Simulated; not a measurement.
# The valence band of H3CF as photoemission sees it

Wanted: projected DOS of H3CF, weighted into photoemission and X-ray emission spectra, at several levels of theory.

Method: DFT, PBE, plane-wave PAW, default files, scalar-relativistic, in the first sound run; inputs show where later runs differ.

## Step 1: Set-up

It takes space group P2_1/c (No. 14, monoclinic). The conventional cell has a = 3.960 Å, b = 7.502 Å, c = 6.831 Å, α = 90.00°, β = 112.73°, γ = 90.00°. Nearest to F lie 1 C at 1.40 Å. Nearest to C lie 3 H at 1.07 to 1.08 Å and 1 F at 1.40 Å. Nearest to H lie 1 C at 1.07 Å. H has 1 C at 1.07 Å nearest. H has 1 C at 1.08 Å nearest. Farther neighbours and most contacts between anions are not listed.

## Step 2: The base run

First the ground state, then the DOS by atom and shell, which the cross sections turn into spectra. The DOS is taken on a denser mesh than the density.

input.yaml reads:

```yaml
crystal:
  lattice:
    - [3.9598, 0.0, 0.0]
    - [0.0, 7.5023, 0.0]
    - [-2.6387788525, 0.0, 6.3002963754]
  atoms:
    - { symbol: F, position: [0.6798, 0.6897, 0.6923] }
    - { symbol: F, position: [0.3202, 0.1897, 0.8077] }
    - { symbol: F, position: [0.3202, 0.3103, 0.3077] }
    - { symbol: F, position: [0.6798, 0.8103, 0.1923] }
    - { symbol: C, position: [0.8757, 0.8499, 0.731] }
    - { symbol: C, position: [0.1243, 0.3499, 0.769] }
    - { symbol: C, position: [0.1243, 0.1501, 0.269] }
    - { symbol: C, position: [0.8757, 0.6501, 0.231] }
    - { symbol: H, position: [0.7324, 0.9406, 0.7914] }
    - { symbol: H, position: [0.2676, 0.4406, 0.7086] }
    - { symbol: H, position: [0.2676, 0.0594, 0.2086] }
    - { symbol: H, position: [0.7324, 0.5594, 0.2914] }
    - { symbol: H, position: [0.885, 0.9013, 0.5876] }
    - { symbol: H, position: [0.115, 0.4013, 0.9124] }
    - { symbol: H, position: [0.115, 0.0987, 0.4124] }
    - { symbol: H, position: [0.885, 0.5987, 0.0876] }
    - { symbol: H, position: [0.1471, 0.8286, 0.8495] }
    - { symbol: H, position: [0.8529, 0.3286, 0.6505] }
    - { symbol: H, position: [0.8529, 0.1714, 0.1505] }
    - { symbol: H, position: [0.1471, 0.6714, 0.3495] }
kpoints:
  mp_grid: { grid: [6, 4, 4] }
  band_path:
    path:
      - [0.0, 0.0, 0.0]
      - [0.0, 0.5, 0.0]
      - [0.0, 0.5, 0.5]
      - [0.0, 0.0, 0.5]
      - [0.0, 0.0, 0.0]
      - [-0.5, 0.0, 0.5]
      - [-0.5, 0.5, 0.5]
      - [0.0, 0.5, 0.0]
      - [-0.5, 0.5, 0.0]
      - [-0.5, 0.0, 0.0]
    npoints: 6
scf:
  occupations: { method: fermi_dirac, width: 0.02 }
  n_extra_bands: 40
hamiltonian:
  xc: pbe
  pseudopotentials: { kind: paw }
output:
  forces: true
  stress: true
  dos:
    projected:
      site_lists:
        F1: [0, 1, 2, 3]
        C5: [4, 5, 6, 7]
        H9: [8, 9, 10, 11]
        H13: [12, 13, 14, 15]
        H17: [16, 17, 18, 19]
    de: 0.05
    e_range: [-30, 12]
    nscf_kmesh: { grid: [10, 6, 6] }
  fatbands: true
  write_density: true
  write_potential: true
  elf: true
  volumetric_format: npy
```

The run is started by

```bash
$ dft run input.yaml --threads 2 --pin off --max-ram 4096MiB --backend cpu --events-out ev --progress --plain --runs-dir out
```

Numbers of over 12 decimals in the logs are rounded to 6 here.

The program printed:

```text
scf.n_extra_bands = 40 over 28 filled bands (N_el = 56.0): the run solves 68 bands
Engine: dft, aarch64-unknown-linux-gnu
Pseudopotentials: kind: paw
Pseudopotential: F, paw, valence charge 7, recommended cutoff 420 eV (normal), F.paw
Pseudopotential: C, paw, valence charge 4, recommended cutoff 420 eV (normal), C.paw
Pseudopotential: H, paw, valence charge 1, recommended cutoff 420 eV (normal), H.paw
Functional definition: PBE
  parameter kappa = 0.804
  parameter beta = 0.066725
  exchange = pbe_x(kappa = kappa, mu = beta*pi^2/3)
  correlation = pbe_c(beta = beta)
Crystal: 20 atoms, lattice volume = 187.167 Å³
Basis set: ecut = 420 eV, 3685 PW (Γ), exchange–correlation on 54×108×96 points (8 copies of the dense FFT grid, shifted against one another)
Bands: 68, of which v1, the nominal top of the filled ones, is band 28 counted from 1 (27 counted from 0)
Symmetry: 4 space group operations
Space group: P21/c (ITA 14), of the structure as read, at distance tolerance 5.7e-5 Å
k-points: 42 of 96
Non-local potential: F, projectors of the file, l = 0: 2, l = 1: 2, l = 2: 1
Non-local potential: C, projectors of the file, l = 0: 2, l = 1: 2, l = 2: 1
Non-local potential: H, projectors of the file, l = 0: 2, l = 1: 1
PAW form: soft (Blöchl's): semilocal exchange-correlation on the pseudo side does not see the compensation charge
PAW one-centre angular grid: F, 110 points (default); XC on 64 Gauss nodes
PAW one-centre angular grid: C, 110 points (default); XC on 64 Gauss nodes
PAW one-centre angular grid: H, 110 points (default); XC on 64 Gauss nodes
Initial density: superposition of atomic densities (neutral atoms: chi_scale 0, normalization atom), corrected by the library's trained network
Initial wavefunctions: pseudopotential atomic-orbital guess
Functional: x = pbe(κ = 0.804, μ = 0.219515), c = pbe(β = 0.066725)
SCF iter   1: F=—  HF=-4427.968304 eV  |F-HF|=—  |Δ(HF+E_count)|=         —  Δρ=2.98e-3  dr2=5.79e-3  ethr=1.77e-3  ⟨swp⟩=6.0  Hψ=13884  notcnv=0  defer=585
preconditioner: auto → Resta (q_TF=auto, 2.231 Å⁻¹)  ε∞=2.0  [insulator: Δε(μ)=7.200 eV  Ē_g=18.937 eV  σ=0.020 eV  W_gap=1.00  n_scr=34 (ndim 8)  ℏωp=18.8 eV  f_vac=0.150  D(μ)=0.00/eV (n_scr^D=0)  ε∞_Penn≈2.0]
SCF iter   2: F=—  HF=-4427.969958 eV  |F-HF|=—  |Δ(HF+E_count)|=   1.65e-3  Δρ=1.44e-3  dr2=1.47e-3  ethr=1.03e-5  ⟨swp⟩=2.0  Hψ=4692  notcnv=0  defer=1481
SCF iter   3: F=—  HF=-4427.971606 eV  |F-HF|=—  |Δ(HF+E_count)|=   1.65e-3  Δρ=6.35e-4  dr2=4.81e-4  ethr=2.62e-6  ⟨swp⟩=2.0  Hψ=2700  notcnv=0  defer=1481
SCF iter   4: F=—  HF=-4427.971600 eV  |F-HF|=—  |Δ(HF+E_count)|=   6.04e-6  Δρ=1.03e-4  dr2=1.75e-5  ethr=8.60e-7  ⟨swp⟩=2.0  Hψ=2215  notcnv=0  defer=1481
SCF iter   5: F=—  HF=-4427.971817 eV  |F-HF|=—  |Δ(HF+E_count)|=   2.17e-4  Δρ=4.65e-5  dr2=2.92e-6  ethr=3.12e-8  ⟨swp⟩=2.0  Hψ=2375  notcnv=0  defer=1481
SCF iter   6: F=—  HF=-4427.971819 eV  |F-HF|=—  |Δ(HF+E_count)|=   1.66e-6  Δρ=1.24e-5  dr2=2.65e-7  ethr=5.22e-9  ⟨swp⟩=2.0  Hψ=2248  notcnv=0  defer=1481
SCF iter   7: F=-4427.971819 eV  HF=-4427.971819 eV  |F-HF|=8.14e-9  |Δ(HF+E_count)|=   1.39e-7  Δρ=2.40e-6  dr2=7.00e-9  ethr=1.79e-10  ⟨swp⟩=17.6  Hψ=22248  notcnv=0
SCF 1 converged in 7 iterations: F = -4427.971819 eV  dr2 = 7.00e-9
  greatest PAW one-centre occupation: 0.930 electrons in one spin orbital (limit 2), on the F atom at site 2 (counted from 0), in its partial waves of l = 0
NSCF: frozen V_eff on 55 k-points
NSCF: frozen V_eff on 128 k-points
SCF converged after 7 iterations
Free energy (F): -4427.971819 eV
Harris-Foulkes:  -4427.971819 eV  (|F-HF|=8.14e-9)
Internal energy: -4427.971819 eV  (E = F + TS)
E sigma→0 (E₀):  -4427.971819 eV
Fermi energy:    0.821203 eV
--- Per-component energies (eV) ---
  E_band       = -511.769671
  E_kinetic    = 1359.995571
  E_local      = -4307.619265  (includes V_loc(G=0)·N_el)
  E_nonlocal   = 424.580631
  E_hartree    = 1548.120968
  E_xc         = -618.462856
  E_vxc        = -784.661022  (∫ρ·V_xc dr)
  E_paw        = -1206.651088  (= ΣΔE_a)
  E_vpaw       = -300.297646  (= ΣTr[D̂ρ^β])
  E_aug_tail   = -0.008963  (compensation charges beyond the density's cutoff)
  E_ewald      = -1627.926817
  E_smearing   = -0.000000  (= −TS)
  E_closure    = -0.000000  (closes the sum)
  Σ components = -4427.971819   (vs F -4427.971819, Δ=0.00e0)
--- Forces (eV/Å), atoms counted from 1 ---
  atom   1  F     -0.00912882    -0.44970107    -0.23422875
  atom   2  F      0.00912882    -0.44970107     0.23422875
  atom   3  F      0.00912882     0.44970107     0.23422875
  atom   4  F     -0.00912882     0.44970107    -0.23422875
  atom   5  C     -0.20941634    -0.29100367     0.47824729
  atom   6  C      0.20941634    -0.29100367    -0.47824729
  atom   7  C      0.20941634     0.29100367    -0.47824729
  atom   8  C     -0.20941634     0.29100367     0.47824729
  atom   9  H     -0.65305704     0.79402736     0.38111303
  atom  10  H      0.65305704     0.79402736    -0.38111303
  atom  11  H      0.65305704    -0.79402736    -0.38111303
  atom  12  H     -0.65305704    -0.79402736     0.38111303
  atom  13  H      0.39738886     0.14623145    -0.93412776
  atom  14  H     -0.39738886     0.14623145     0.93412776
  atom  15  H     -0.39738886    -0.14623145     0.93412776
  atom  16  H      0.39738886    -0.14623145    -0.93412776
  atom  17  H      0.45783736    -0.19357752     0.31404315
  atom  18  H     -0.45783736    -0.19357752    -0.31404315
  atom  19  H     -0.45783736     0.19357752    -0.31404315
  atom  20  H      0.45783736     0.19357752     0.31404315
  max |Σ_I F_I| component: 2.50e-16 eV/Å
--- Stress (GPa, compression-positive) ---
        4.432359       0.000000      -0.983394
        0.000000       5.118142      -0.000000
       -0.983392      -0.000000       5.332635
  P = ⅓ Tr σ = 4.9610 GPa (49.610 kbar)
--- Band table (eV; the first three rows and the last of 42) ---
  k-point 0: bands = [... 24 lower, -3.1584, -2.9005, -2.8457, -2.7843, 4.6309, 4.7387, 4.9503, 6.6999, ... 36 higher]
  k-point 1: bands = [... 24 lower, -3.1222, -3.0076, -2.9475, -2.8658, 4.8425, 5.0519, 5.1243, 6.5014, ... 36 higher]
  k-point 2: bands = [... 24 lower, -3.1207, -3.1207, -2.9980, -2.9980, 5.2595, 5.2595, 5.7496, 5.7496, ... 36 higher]
  k-point 41: bands = [... 24 lower, -3.0806, -3.0806, -3.0129, -3.0129, 5.6732, 5.6732, 6.2779, 6.2779, ... 36 higher]
```

Run time: 69 s. Hardware: 2 threads of Arm Neoverse V2, shared host; peak memory 1.1 GiB.

In the SCF lines HF is the Harris–Foulkes energy and dr2 the Hartree energy of the density residual, in eV; the loop may stop once dr2 is under the threshold and the program's other checks hold. Hψ counts applications of the Hamiltonian.

This step gave:

- free energy: -4427.9718 eV
- Fermi energy: 0.8212 eV
- symmetry operations: 4
- pressure: 4.961 GPa
- gap on the k-mesh: 7.187 eV
- zero of energy: valence-band maximum
- share of occupied states in no projected shell: 0.0125 of the occupied states in the window
- gap on the path: 7.232 eV
- least direct gap on the path: 7.281 eV
- valence top on path: 0 eV

The electronic bands at the labelled points (eV, zero at the valence-band maximum; v1 is the highest filled band, c1 the lowest empty one):

| point | v4 | v3 | v2 | v1 |
| --- | --- | --- | --- | --- |
| Γ | -0.38 | -0.12 | -0.06 | 0.00 |
| halfway | -0.34 | -0.16 | -0.04 | 0.00 |
| Z | -0.25 | -0.25 | -0.01 | -0.01 |
| halfway | -0.29 | -0.29 | -0.13 | -0.13 |
| D | -0.35 | -0.35 | -0.31 | -0.31 |
| halfway | -0.36 | -0.36 | -0.25 | -0.25 |
| B | -0.34 | -0.34 | -0.21 | -0.21 |
| halfway | -0.34 | -0.22 | -0.16 | -0.08 |
| Γ | -0.38 | -0.12 | -0.06 | 0.00 |
| halfway | -0.26 | -0.21 | -0.16 | -0.11 |
| A | -0.34 | -0.34 | -0.22 | -0.22 |
| halfway | -0.32 | -0.32 | -0.22 | -0.22 |
| E | -0.30 | -0.30 | -0.23 | -0.23 |
| halfway | -0.23 | -0.23 | -0.14 | -0.14 |
| Z | -0.25 | -0.25 | -0.01 | -0.01 |
| halfway | -0.29 | -0.29 | -0.14 | -0.14 |
| C2 | -0.21 | -0.21 | -0.07 | -0.07 |
| halfway | -0.26 | -0.19 | -0.10 | -0.09 |
| Y2 | -0.28 | -0.19 | -0.15 | -0.13 |

Of the projections kept (F s, F p, C s, C p, H s, not projected), the largest for each band there; the rest of the weight can lie on other orbitals:

| point | v4 | v3 | v2 | v1 |
| --- | --- | --- | --- | --- |
| Γ | F p 0.59 | F p 0.56 | F p 0.66 | F p 0.61 |
| Z | F p 0.57 | F p 0.57 | F p 0.62 | F p 0.62 |
| D | F p 0.57 | F p 0.57 | F p 0.58 | F p 0.58 |
| B | F p 0.59 | F p 0.59 | F p 0.58 | F p 0.58 |
| Γ | F p 0.59 | F p 0.56 | F p 0.66 | F p 0.61 |
| A | F p 0.60 | F p 0.60 | F p 0.62 | F p 0.62 |

The DOS has structure finer than the step of the table below, so its rows give means over 2 eV, whole bins alone (the curve runs from -23.6 to 15.6 eV). Peaks (eV: height): total -22.1: 80, -9.5: 31.1, -3.6: 25.8, -0.2: 29.0; F 2p -9.5: 4.42, -4.3: 9.35, -3.6: 10.8, -0.2: 17.5; C 2p -22.1: 6.63, -3.6: 10.4, -0.2: 5.62, 10.8: 2.47; H 1s -9.5: 9.42, -3.6: 4.20, -0.2: 5.40, 10.7: 3.07; C 2s -22.1: 5.22, -9.5: 13.4.

DOS against E, zero at the valence-band maximum; means over each step; values in states/eV/cell:

| E (eV) | total | F 2p | C 2p | H 1s | C 2s | F 2s |
| --- | --- | --- | --- | --- | --- | --- |
| -22 | 4.00 | 0.0682 | 0.332 | 0.0823 | 0.261 | 3.25 |
| -20 | 0 | 0 | 0 | 0 | 0 | 0 |
| -18 | 0 | 0 | 0 | 0 | 0 | 0 |
| -16 | 0 | 0 | 0 | 0 | 0 | 0 |
| -14 | 0 | 0 | 0 | 0 | 0 | 0 |
| -12 | 0 | 0 | 0 | 0 | 0 | 0 |
| -10 | 4.00 | 0.572 | 0.0977 | 1.23 | 1.72 | 0.310 |
| -8 | 0 | 0 | 0 | 0 | 0 | 0 |
| -6 | 0 | 0 | 0 | 0 | 0 | 0 |
| -4 | 12.0 | 5.47 | 4.28 | 1.88 | 0.0824 | 0.128 |
| -2 | 0.0476 | 0.0297 | 0.00704 | 0.0104 | 3.5e-5 | 0 |
| 0 | 7.95 | 4.78 | 1.48 | 1.56 | 0.00692 | 0.00503 |
| 2 | 0 | 0 | 0 | 0 | 0 | 0 |
| 4 | 0 | 0 | 0 | 0 | 0 | 0 |
| 6 | 0 | 0 | 0 | 0 | 0 | 0 |
| 8 | 3.08 | 0.235 | 1.26 | 0.615 | 0.273 | 0.143 |
| 10 | 5.44 | 0.339 | 1.31 | 1.47 | 0.451 | 0.0801 |
| 12 | 5.70 | 0.201 | 1.02 | 1.58 | 0.223 | 0.0323 |
| 14 | 5.24 | 0.102 | 0.721 | 1.26 | 0.200 | 0.0164 |

Sums over each group's atoms; a table of it gives point samples, which can step over narrow peaks. The DOS of the group by E, zero at the valence-band maximum; values in states/eV:

| E (eV) | F1: F 2p | C5: C 2p | C5: C 2s | H13: H 1s | H17: H 1s | H9: H 1s | F1: F 2s |
| --- | --- | --- | --- | --- | --- | --- | --- |
| -22 | 0.123 | 0.599 | 0.471 | 0.0471 | 0.0483 | 0.0532 | 5.86 |
| -20 | 0 | 0 | 0 | 0 | 0 | 0 | 0 |
| -18 | 0 | 0 | 0 | 0 | 0 | 0 | 0 |
| -16 | 0 | 0 | 0 | 0 | 0 | 0 | 0 |
| -14 | 0 | 0 | 0 | 0 | 0 | 0 | 0 |
| -12 | 0 | 0 | 0 | 0 | 0 | 0 | 0 |
| -10 | 0 | 0 | 0 | 0 | 0 | 0 | 0 |
| -8 | 0 | 0 | 0 | 0 | 0 | 0 | 0 |
| -6 | 0 | 0 | 0 | 0 | 0 | 0 | 0 |
| -4 | 7.38 | 5.82 | 0.147 | 0.779 | 0.980 | 0.766 | 0.197 |
| -2 | 0 | 0 | 0 | 0 | 0 | 0 | 0 |
| 0 | 3.62 | 1.17 | 0.00480 | 0.335 | 0.372 | 0.360 | 0.00254 |
| 2 | 0 | 0 | 0 | 0 | 0 | 0 | 0 |
| 4 | 0 | 0 | 0 | 0 | 0 | 0 | 0 |
| 6 | 0 | 0 | 0 | 0 | 0 | 0 | 0 |
| 8 | 0.460 | 2.27 | 0.547 | 0.314 | 0.292 | 0.334 | 0.272 |
| 10 | 0.324 | 1.18 | 0.685 | 0.996 | 0.559 | 0.246 | 0.0724 |
| 12 | 0.111 | 0.699 | 0.162 | 0.289 | 0.589 | 0.252 | 0.0161 |
| 14 | 0.0716 | 0.568 | 0.173 | 0.294 | 0.423 | 0.321 | 0.0115 |

Simulated valence spectra by photon energy, shown to 13 eV, since a deeper line would dwarf them at some energies; the 100 % can be that line's tail at the edge; this run's widths, added to any smearing of the DOS itself: Gaussian 0.2 eV, Lorentzian 0.1 eV plus 0.05 an eV of depth. Table of intensity by binding energy, zero at the valence-band maximum; values in % of the maximum within 13 eV:

| binding energy (eV) | 150 eV | 1486.7 eV | 8047.8 eV | 9251.7 eV |
| --- | --- | --- | --- | --- |
| -1.0 | 0.943 | 1.08 | 0.533 | 0.514 |
| -0.5 | 2.28 | 2.27 | 0.857 | 0.806 |
| 0.0 | 37.3 | 33.2 | 8.63 | 7.73 |
| 0.5 | 74.3 | 66.1 | 17.3 | 15.5 |
| 1.0 | 13.1 | 11.9 | 3.40 | 3.09 |
| 1.5 | 2.14 | 2.29 | 1.02 | 0.975 |
| 2.0 | 1.75 | 2.02 | 1.04 | 1.01 |
| 2.5 | 2.50 | 2.82 | 1.41 | 1.36 |
| 3.0 | 6.44 | 6.59 | 2.81 | 2.67 |
| 3.5 | 46.5 | 43.5 | 15.2 | 14.2 |
| 4.0 | 55.4 | 59.8 | 28.1 | 27.0 |
| 4.5 | 42.2 | 49.0 | 25.6 | 24.8 |
| 5.0 | 11.2 | 13.2 | 7.11 | 6.90 |
| 5.5 | 2.96 | 3.98 | 2.48 | 2.43 |
| 6.0 | 1.57 | 2.56 | 1.88 | 1.85 |
| 6.5 | 1.11 | 2.26 | 1.88 | 1.87 |
| 7.0 | 0.960 | 2.43 | 2.21 | 2.20 |
| 7.5 | 1.01 | 3.08 | 2.95 | 2.95 |
| 8.0 | 1.33 | 4.66 | 4.58 | 4.58 |
| 8.5 | 2.37 | 9.03 | 9.00 | 9.00 |
| 9.0 | 6.96 | 27.6 | 27.6 | 27.6 |
| 9.5 | 24.4 | 97.4 | 97.4 | 97.4 |
| 10.0 | 9.73 | 38.5 | 38.4 | 38.4 |
| 10.5 | 2.79 | 11.1 | 11.1 | 11.1 |
| 11.0 | 1.32 | 5.32 | 5.43 | 5.43 |
| 11.5 | 0.806 | 3.38 | 3.51 | 3.52 |
| 12.0 | 0.575 | 2.53 | 2.69 | 2.70 |
| 12.5 | 0.453 | 2.12 | 2.31 | 2.32 |

Maxima picked by a test of local sharpness, so broad peaks and shoulders can be missing; peaks within 0.45 eV of a curve's cut are left out. Valence peaks, by row:

| photon energy (eV) | binding energy (eV) | height (% of the maximum within 13 eV) | main shell | its share (%) |
| --- | --- | --- | --- | --- |
| 150 | 22.09 | 27.09 | F 2s | 93.04 |
| 150 | 9.539 | 25.11 | C 2s | 48.29 |
| 150 | 3.689 | 58.83 | F 2p | 85.22 |
| 150 | 0.2889 | 100 | F 2p | 94.16 |
| 1487 | 22.09 | 238.2 | F 2s | 97.97 |
| 1487 | 9.539 | 100 | C 2s | 50.74 |
| 1487 | 4.189 | 62.77 | F 2p | 67.59 |
| 1487 | 0.2889 | 88.81 | F 2p | 94.87 |
| 8048 | 22.09 | 294.5 | F 2s | 98.66 |
| 8048 | 9.539 | 100 | F 2s | 52.21 |
| 8048 | 4.239 | 32.18 | F 2s | 60.44 |
| 8048 | 0.2889 | 23.08 | F 2p | 87.99 |
| 9252 | 22.09 | 297.7 | F 2s | 98.69 |
| 9252 | 9.539 | 100 | F 2s | 52.79 |
| 9252 | 4.239 | 31.14 | F 2s | 63.14 |
| 9252 | 0.2889 | 20.67 | F 2p | 86.82 |

The intensity has structure finer than the step of the table below, so its rows give means over 1 eV, whole bins alone (the curve runs from -23.6 to 1.39 eV). Peaks (eV: height): F K -3.8: 60.4, -0.3: 99.9; F K, E along x -3.7: 70.2, -0.3: 133; F K, E along y -9.5: 18.7, -4.3: 76.8, -0.3: 45.9; F K, E along z -3.7: 54.4, -0.4: 120; C K -3.7: 99.6, -0.3: 63.2.

Shapes are the site's partial DOS without matrix elements, which overweights lines from ligand s bands. Intensity against emission energy less the core level's binding energy, zero at the valence-band maximum; means over each step; 7 of 8 lines; values in % of the unpolarised maximum:

| emission energy less the core level's binding energy (eV) | F K | F K, E along x | F K, E along y | F K, E along z | C K | C K, E along x | C K, E along y |
| --- | --- | --- | --- | --- | --- | --- | --- |
| -23 | 0.272 | 0.198 | 0.570 | 0.0471 | 1.96 | 1.39 | 4.29 |
| -22 | 0.534 | 0.383 | 1.15 | 0.0739 | 4.37 | 3.09 | 9.58 |
| -21 | 0.216 | 0.160 | 0.441 | 0.0470 | 1.42 | 1.01 | 3.09 |
| -20 | 0.101 | 0.0809 | 0.184 | 0.0396 | 0.454 | 0.329 | 0.961 |
| -19 | 0.0783 | 0.0658 | 0.128 | 0.0412 | 0.230 | 0.172 | 0.464 |
| -18 | 0.0757 | 0.0655 | 0.116 | 0.0456 | 0.150 | 0.117 | 0.284 |
| -17 | 0.0817 | 0.0714 | 0.122 | 0.0518 | 0.117 | 0.0948 | 0.202 |
| -16 | 0.0942 | 0.0823 | 0.140 | 0.0600 | 0.103 | 0.0869 | 0.163 |
| -15 | 0.114 | 0.0990 | 0.173 | 0.0707 | 0.100 | 0.0875 | 0.146 |
| -14 | 0.147 | 0.125 | 0.231 | 0.0852 | 0.107 | 0.0953 | 0.146 |
| -13 | 0.205 | 0.169 | 0.340 | 0.106 | 0.125 | 0.112 | 0.167 |
| -12 | 0.331 | 0.261 | 0.595 | 0.138 | 0.166 | 0.143 | 0.230 |
| -11 | 0.781 | 0.571 | 1.56 | 0.210 | 0.294 | 0.226 | 0.486 |
| -10 | 4.73 | 3.22 | 10.4 | 0.628 | 1.56 | 0.932 | 3.40 |
| -9 | 4.03 | 2.82 | 8.63 | 0.635 | 1.35 | 0.881 | 2.74 |
| -8 | 1.02 | 0.823 | 1.76 | 0.473 | 0.535 | 0.488 | 0.637 |
| -7 | 1.09 | 0.965 | 1.56 | 0.750 | 0.789 | 0.779 | 0.743 |
| -6 | 2.44 | 2.12 | 3.48 | 1.72 | 1.93 | 1.90 | 1.80 |
| -5 | 19.5 | 15.2 | 31.3 | 11.9 | 19.7 | 18.3 | 21.1 |
| -4 | 56.4 | 57.8 | 64.6 | 46.8 | 80.6 | 87.0 | 60.1 |
| -3 | 15.8 | 17.6 | 12.3 | 17.6 | 22.4 | 25.3 | 10.3 |
| -2 | 3.47 | 3.46 | 2.53 | 4.44 | 2.25 | 2.42 | 1.35 |
| -1 | 29.9 | 25.0 | 11.3 | 53.4 | 14.7 | 11.6 | 5.63 |
| 0 | 52.3 | 66.5 | 23.1 | 67.4 | 30.3 | 42.3 | 13.1 |

ELF in the ac plane at fractional y = 0.171, with atoms of F and C and H within 0.2 Å of it. It is the smooth field of the valence electrons, not physical close to the nuclei.

Ten even steps from '0' (0.02 × 1e-1) to '9' (9.98 × 1e-1), each cell a mean:
```
00013554200000
00147776410000
01478887520000
03687787520000
14776787410000
14777886200000
14788763000000
02566530000000
01232100000000
00000000000000
00000000000000
13553000000000
68874100000002
89974100000026
89863210000036
87644210000146
64134210000256
62144210003688
85454200027999
86543100059999
85432000179999
63210000069999
21000000026886
00000110001331
```
Columns run along a (4.0 Å), rows up along c (6.8 Å). Atoms in or near the plane, at fractional coordinates: F at (0.32, 0.81), C at (0.12, 0.27), H at (0.85, 0.15).

Electrostatic potential energy in the ac plane at fractional y = 0.171, with atoms of F and C and H within 0.2 Å of it. With pseudopotentials it is smooth inside the atoms' cores, unlike the true potential.

Values in eV, 24 rows by 14 columns, each cell a mean:
```
  5   5   5   5   5   5   5   5   5   5   5   5   5   5
  5   5   5   4   2  -2  -1   4   5   5   5   5   5   5
  5   5   3  -5 -23 -31 -25  -2   5   5   5   5   5   5
  4   4  -3 -26 -40 -41 -34  -5   5   5   5   5   5   5
  4   3 -14 -38 -43 -41 -28   1   5   5   5   5   5   4
  4   3 -16 -36 -39 -30  -9   5   5   5   5   5   5   4
  4   3  -5 -17 -16  -4   4   5   5   5   5   5   4   4
  4   4   3   3   4   5   5   5   5   5   5   4   4   4
  4   4   4   5   5   5   5   5   5   5   5   4   4   4
  4   5   5   5   5   5   5   5   5   5   5   4   4   4
  4   4   4   4   4   5   5   5   5   5   5   5   4   4
  4   3   3   3   4   4   4   5   5   5   5   5   5   4
  3   2   1   2   3   4   4   4   5   5   5   5   4   4
  1  -2  -3  -2   0   2   3   4   5   5   5   5   4   4
  0  -5 -10  -9  -5   0   2   4   5   5   5   5   4   3
 -8 -23 -36 -32 -15  -2   2   4   5   5   5   4   4   1
-25 -41 -43 -41 -19  -2   2   4   5   5   5   4   2  -2
-38 -43 -43 -35 -12   0   3   4   5   5   4   3  -1  -9
-36 -42 -35 -18  -3   2   4   5   5   4   3  -2 -12 -18
-17 -20 -12  -3   1   3   4   5   4   3  -1 -20 -38 -26
 -2  -1   1   2   4   4   5   5   4   2  -6 -31 -34 -14
  2   3   3   4   4   5   5   5   4   2  -3 -13  -9  -1
  4   4   4   5   5   5   5   5   4   3   2   2   2   3
  5   5   5   5   5   5   5   5   5   4   4   4   4   4
```
Columns run along a (4.0 Å; values clipped at the 3rd and 97th percentile), rows up along c (6.8 Å). Atoms in or near the plane, at fractional coordinates: F at (0.32, 0.81), C at (0.12, 0.27), H at (0.85, 0.15).

(Continued in part 2 of 3.)

[Logs are printed without paths, hosts, clocks, repeated set-up lines and the standing remarks that a program may print on its own settings, such as how far it seeks lower states.]

[Hosts, paths, dates, database ids (printed as entryN), source tags and the programs' standing remarks are cut or masked in the printed files.]

[Maps of the electrostatic potential energy from the program leave out the sawtooth potential of an applied field or a dipole correction, so their vacuum need not be flat; work functions include it.]

[Peak lists hold at most the 14 tallest peaks of each spectrum; further lines can be left out.]
